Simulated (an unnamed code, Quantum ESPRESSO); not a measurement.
# The work function of Ti(0001), 4 layers, one monolayer of H on top sites, level by level, part 4 of 7

How much energy does it take to lift an electron out of Ti(0001), 4 layers, one monolayer of H on top sites, and how far do the settings matter?

Quantum ESPRESSO 7.5; plane-wave DFT, PBE, GBRV ultrasoft pseudopotentials; geometry and cross-check by the unnamed code with PAW datasets.

So far. Step 8 (Ground state: open boundaries by the effective …): The upper level is 6.495 eV against 6.490 eV from the periodic run.

### 9. Self-consistent run: vdW-DF-cx, GBRV ultrasoft

The geometry stays; functional or pseudopotentials change.

Level of this step: plane-wave DFT, vdW-DF-cx, GBRV ultrasoft pseudopotentials made under PBE (Quantum ESPRESSO 7.5). input_dft overrides the functional of the files.

The input, gbrv-vdw-df-cx.in:

```
&control
  prefix = 'gbrv-vdw-df-cx'
  outdir = './out'
  pseudo_dir = './pseudo'
  calculation = 'scf'
  tprnfor = .true.
/
&system
  ibrav = 0
  nat = 5
  ntyp = 2
  ecutwfc = 40
  ecutrho = 200
  input_dft = 'vdw-df-cx'
  occupations = 'smearing'
  smearing = 'mv'
  degauss = 0.02
  assume_isolated = 'esm'
  esm_bc = 'bc1'
/
&electrons
  conv_thr = 1e-07
  mixing_beta = 0.4
  electron_maxstep = 120
  mixing_mode = 'local-TF'
/
ATOMIC_SPECIES
  Ti  47.8670  ti_pbe_v1.4.uspp.F.UPF
  H   1.0080  h_pbe_v1.4.uspp.F.UPF
CELL_PARAMETERS angstrom
  2.95000000002073 0.00000000000000 0.00000000000000
  1.47500000001037 2.55477494118205 0.00000000000000
  0.00000000000000 0.00000000000000 26.02690000000000
ATOMIC_POSITIONS crystal
  Ti  0.666666666667 0.666666666667 -0.168718932632
  Ti  0.000000000000 0.000000000000 -0.078723581632
  Ti  0.666666666667 0.666666666667 0.010121148682
  Ti  0.000000000000 0.000000000000 0.101462171440
  H   -0.000000000000 0.000000000000 0.168718932632
K_POINTS automatic
  12 12 1 0 0 0
```

Command:

```bash
$ OMP_NUM_THREADS=1 mpirun -n 4 pw.x -nk 4 -in gbrv-vdw-df-cx.in > gbrv-vdw-df-cx.out
```

The log of the run:

```text
[banner, memory and clock lines left out]
Program PWSCF v.7.5 starts
[citation notice left out]

[...]
Message from routine setup:
[...]
bravais-lattice index     =            0
     lattice parameter (alat)  =       5.5747  a.u.
     unit-cell volume          =    1323.7126 (a.u.)^3
     number of atoms/cell      =            5
     number of atomic types    =            2
     number of electrons       =        49.00
     number of Kohn-Sham states=           30
     kinetic-energy cutoff     =      40.0000  Ry
     charge density cutoff     =     200.0000  Ry
     scf convergence threshold =      1.0E-07
     mixing beta               =       0.4000
     number of iterations used =            8  local-TF  mixing
     Exchange-correlation= VDW-DF-CX
                           (   1   4  27   0   1   0   0)

     Effective Screening Medium Method
     Boundary Conditions: Vacuum-Slab-Vacuum
     total charge in unit cell        =   0.0000
     grid points for fit at edges     =        4

[...]
PseudoPot. # 1 for Ti read from file:
     ./pseudo/ti_pbe_v1.4.uspp.F.UPF
     Pseudo is Ultrasoft + core correction, Zval = 12.0
     Generated by new atomic code, or converted to UPF format
     Using radial grid of  851 points,  6 beta functions with:
                l(1) =   0
                l(2) =   0
                l(3) =   1
                l(4) =   1
                l(5) =   2
                l(6) =   2
     Q(r) pseudized with  6 coefficients,  rinner =    1.000   1.000   1.000
                                                       1.000   1.000

     PseudoPot. # 2 for H  read from file:
     ./pseudo/h_pbe_v1.4.uspp.F.UPF
     Pseudo is Ultrasoft, Zval =  1.0
     Generated by new atomic code, or converted to UPF format
     Using radial grid of  615 points,  2 beta functions with:
                l(1) =   0
                l(2) =   0
     Q(r) pseudized with  8 coefficients,  rinner =    0.700

     atomic species   valence    mass     pseudopotential
     Ti               12.00    47.86700     Ti( 1.00)
     H                 1.00     1.00800     H ( 1.00)

      6 Sym. Ops. (no inversion) found

[...]
number of k points=    19  Marzari-Vanderbilt smearing, width (Ry)=  0.0200
[...]
Dense  grid:    63437 G-vectors     FFT dimensions: (  25,  25, 225)

     Smooth grid:    45343 G-vectors     FFT dimensions: (  24,  24, 200)

     Check: negative core charge=   -0.000003

     Initial potential from superposition of free atoms

     starting charge      44.9998, renormalised to      49.0000

     negative rho (up, down):  1.093E-02 0.000E+00

     %%%%%%%%%%%%%%%%%%%%%%%%%%%%%%%%%%%%%%%%%%%%%%%%%%%%%%%%%%%%%%%%%%%%%%%%
     %                                                                      %
     % You are using vdW-DF, which was implemented by the Thonhauser group. %
     % possible and the two reviews that describe the various versions:     %
     %                                                                      %
     %                                                                      %
     % If you are calculating stress with vdW-DF, please also cite:         %
     %                                                                      %
     %                                                                      %
     %%%%%%%%%%%%%%%%%%%%%%%%%%%%%%%%%%%%%%%%%%%%%%%%%%%%%%%%%%%%%%%%%%%%%%%%

     %%%%%%%%%%%%%%%%%%%%%%%%%%%%%%%%%%%%%%%%%%%%%%%%%%%%%%%%%%%%%%%%%%%%%%%%
     %                                                                      %
     %  vdW-DF NEWS:                                                        %
     %                                                                      %
     %  * vdW-DF3 is now available. DOI: 10.1021/acs.jctc.0c00471           %
     %    use with input_dft = 'vdW-DF3-opt1' or 'vdW-DF3-opt2'             %
     %                                                                      %
     %  * Unscreened and range-separated hybrid vdW-DF-cx functionals       %
     %    DOI: 10.1063/1.4986522 and 10.1088/1361-648X/ac2ad2               %
     %    use with input_dft = 'vdW-DF-cx0'    and 'vdW-DF-ahcx'            %
     %  * Unscreened and range-separated hybrid vdW-DF2-b86r functionals    %
     %    DOI: 10.1063/1.4986522 and DOI: 10.1103/PhysRevX.12.041003        %
     %    use with input_dft = 'vdW-DF2-br0' and 'vdW-DF2-ahbr'             %
     %                                                                      %
     %%%%%%%%%%%%%%%%%%%%%%%%%%%%%%%%%%%%%%%%%%%%%%%%%%%%%%%%%%%%%%%%%%%%%%%%

     Starting wfcs are   41 randomized atomic wfcs

     Self-consistent Calculation

     iteration #  1     ecut=    40.00 Ry     beta= 0.40
     Davidson diagonalization with overlap
     ethr =  1.00E-02,  avg # of iterations =  7.4

     negative rho (up, down):  1.467E-02 0.000E+00

     total energy              =    -477.42278156 Ry
     estimated scf accuracy    <      88.98461512 Ry

     iteration #  2     ecut=    40.00 Ry     beta= 0.40
[...]
negative rho (up, down):  3.094E-02 0.000E+00

[...]
total energy              =    -476.95891014 Ry
     estimated scf accuracy    <      15.65310000 Ry

     iteration #  3     ecut=    40.00 Ry     beta= 0.40
[...]
negative rho (up, down):  6.846E-02 0.000E+00

[...]
total energy              =    -475.80424544 Ry
     estimated scf accuracy    <      10.77408433 Ry

     iteration #  4     ecut=    40.00 Ry     beta= 0.40
[...]
negative rho (up, down):  4.271E-02 0.000E+00

[...]
total energy              =    -477.56487845 Ry
     estimated scf accuracy    <     103.91212617 Ry

     iteration #  5     ecut=    40.00 Ry     beta= 0.40
[...]
negative rho (up, down):  3.842E-02 0.000E+00

[...]
total energy              =    -477.79666111 Ry
     estimated scf accuracy    <      34.79038375 Ry

     iteration #  6     ecut=    40.00 Ry     beta= 0.40
[...]
negative rho (up, down):  3.608E-02 0.000E+00

[...]
total energy              =    -477.75134178 Ry
     estimated scf accuracy    <      20.34873910 Ry

[...]
iteration # 45     ecut=    40.00 Ry     beta= 0.40
[...]
c_bands:  1 eigenvalues not converged
[...]
negative rho (up, down):  6.547E-03 0.000E+00

[...]
total energy              =    -477.75248601 Ry
     estimated scf accuracy    <       0.00000128 Ry

     iteration # 46     ecut=    40.00 Ry     beta= 0.40
[...]
c_bands:  1 eigenvalues not converged
[...]
negative rho (up, down):  6.601E-03 0.000E+00

[...]
total energy              =    -477.75243806 Ry
     estimated scf accuracy    <       0.00000084 Ry

     iteration # 47     ecut=    40.00 Ry     beta= 0.40
[...]
c_bands:  1 eigenvalues not converged
[...]
negative rho (up, down):  6.608E-03 0.000E+00

[...]
total energy              =    -477.75242274 Ry
     estimated scf accuracy    <       0.00000022 Ry

     iteration # 48     ecut=    40.00 Ry     beta= 0.40
[...]
c_bands:  2 eigenvalues not converged
[...]
negative rho (up, down):  6.616E-03 0.000E+00

[...]
End of self-consistent calculation

          k = 0.0000 0.0000 0.0000 (  5715 PWs)   bands (ev):

   -62.4168 -62.3550 -62.2576 -62.1509 -38.8936 -38.7729 -38.5242 -38.4103
   -38.4103 -38.4095 -38.4095 -38.2923 -38.2602 -38.2602 -38.1807 -38.1807
   -11.3875 -10.5493  -9.4464  -8.5183  -8.0761  -5.6675  -5.3353  -5.0584
    -4.8895  -4.8515  -4.8480  -4.8405  -4.8297  -4.7368

          k = 0.0000 0.0962 0.0000 (  5701 PWs)   bands (ev):

   -62.4119 -62.3499 -62.2528 -62.1472 -38.8830 -38.7681 -38.5296 -38.4435
   -38.4357 -38.4177 -38.4168 -38.3097 -38.2707 -38.2679 -38.2081 -38.1864
   -11.2009 -10.3757  -9.2855  -8.3677  -7.9570  -5.7044  -5.4276  -5.3151
    -5.0830  -4.9983  -4.8396  -4.7791  -4.7242  -4.6637

[...]
the Fermi energy is    -5.5718 ev

!    total energy              =    -477.75238771 Ry
     estimated scf accuracy    <       0.00000004 Ry
     smearing contrib. (-TS)   =      -0.00235092 Ry
     internal energy E=F+TS    =    -477.75003680 Ry

     The total energy is F=E-TS. E is the sum of the following terms:
     one-electron contribution =    6493.72876547 Ry
     hartree contribution      =   -3264.36422318 Ry
     xc contribution           =     -72.33161455 Ry
     ewald contribution        =   -3634.78296454 Ry

     convergence has been achieved in  48 iterations

     negative rho (up, down):  6.616E-03 0.000E+00

     Forces acting on atoms (cartesian axes, Ry/au):

     atom    1 type  1   force =     0.00000000    0.00000000    0.02705141
     atom    2 type  1   force =     0.00000000    0.00000000   -0.01842222
     atom    3 type  1   force =     0.00000000    0.00000000   -0.00096992
     atom    4 type  1   force =     0.00000000    0.00000000   -0.00929942
     atom    5 type  2   force =     0.00000000    0.00000000    0.00139252

     Total force =     0.034066     Total SCF correction =     0.001243

[...]
```

Read from the output:

- free energy: -6500.1524 eV
- Fermi energy: -5.572 eV
- vacuum line at the lower end of the cell, over the Fermi level: 4.571 eV
- vacuum line at the upper end of the cell, over the Fermi level: 6.572 eV

The potential energy, planar mean oscillates, so the rows of the table below give means over windows of 1 Å about each position, cut where the curve ends. Its maxima inside the range that stand out by 2 % of the span (Å: eV): -3.2: -0.0808, -0.9: -0.418, 1.5: -0.193. Its minima: -4.4: -19.5, -2.1: -19.2, 0.2: -19.2, 2.7: -19.6.

Electrostatic potential energy of an electron; zero at the Fermi level. Table of potential energy, planar mean by z; means over each step:

z (Å), potential energy, planar mean (eV) and a bar from the least value:
```
      -12        4.6 ###########################
      -11        4.6 ###########################
      -10        4.6 ###########################
       -9        4.6 ###########################
       -8        4.5 ###########################
       -7        4.3 ###########################
       -6        2.7 #########################
       -5       -8.3 ##########
       -4      -11.9 #####
       -3       -2.8 #################
       -2      -15.5 
       -1       -2.4 ##################
        0      -13.8 ##
        1       -5.9 #############
        2       -7.4 ###########
        3      -12.9 ####
        4        1.8 ########################
        5        5.3 ############################
        6        6.5 ##############################
        7        6.6 ##############################
        8        6.6 ##############################
        9        6.6 ##############################
       10        6.6 ##############################
       11        6.6 ##############################
       12        6.6 ##############################
```

The upper face goes from 6.495 eV (PBE, GBRV) to 6.572 eV, a change of +0.077 eV.

(Continued in part 5 of 7.)

[Logs are printed without paths, hosts, clocks, repeated set-up lines and the standing remarks that a program may print on its own settings, such as how far it seeks lower states.]

[Hosts, paths, dates, database ids (printed as entryN), source tags and the programs' standing remarks are cut or masked in the printed files.]

[Maps of the electrostatic potential energy from the unnamed code leave out the sawtooth potential of an applied field or a dipole correction, so their vacuum need not be flat; planar profiles and work functions include it.]
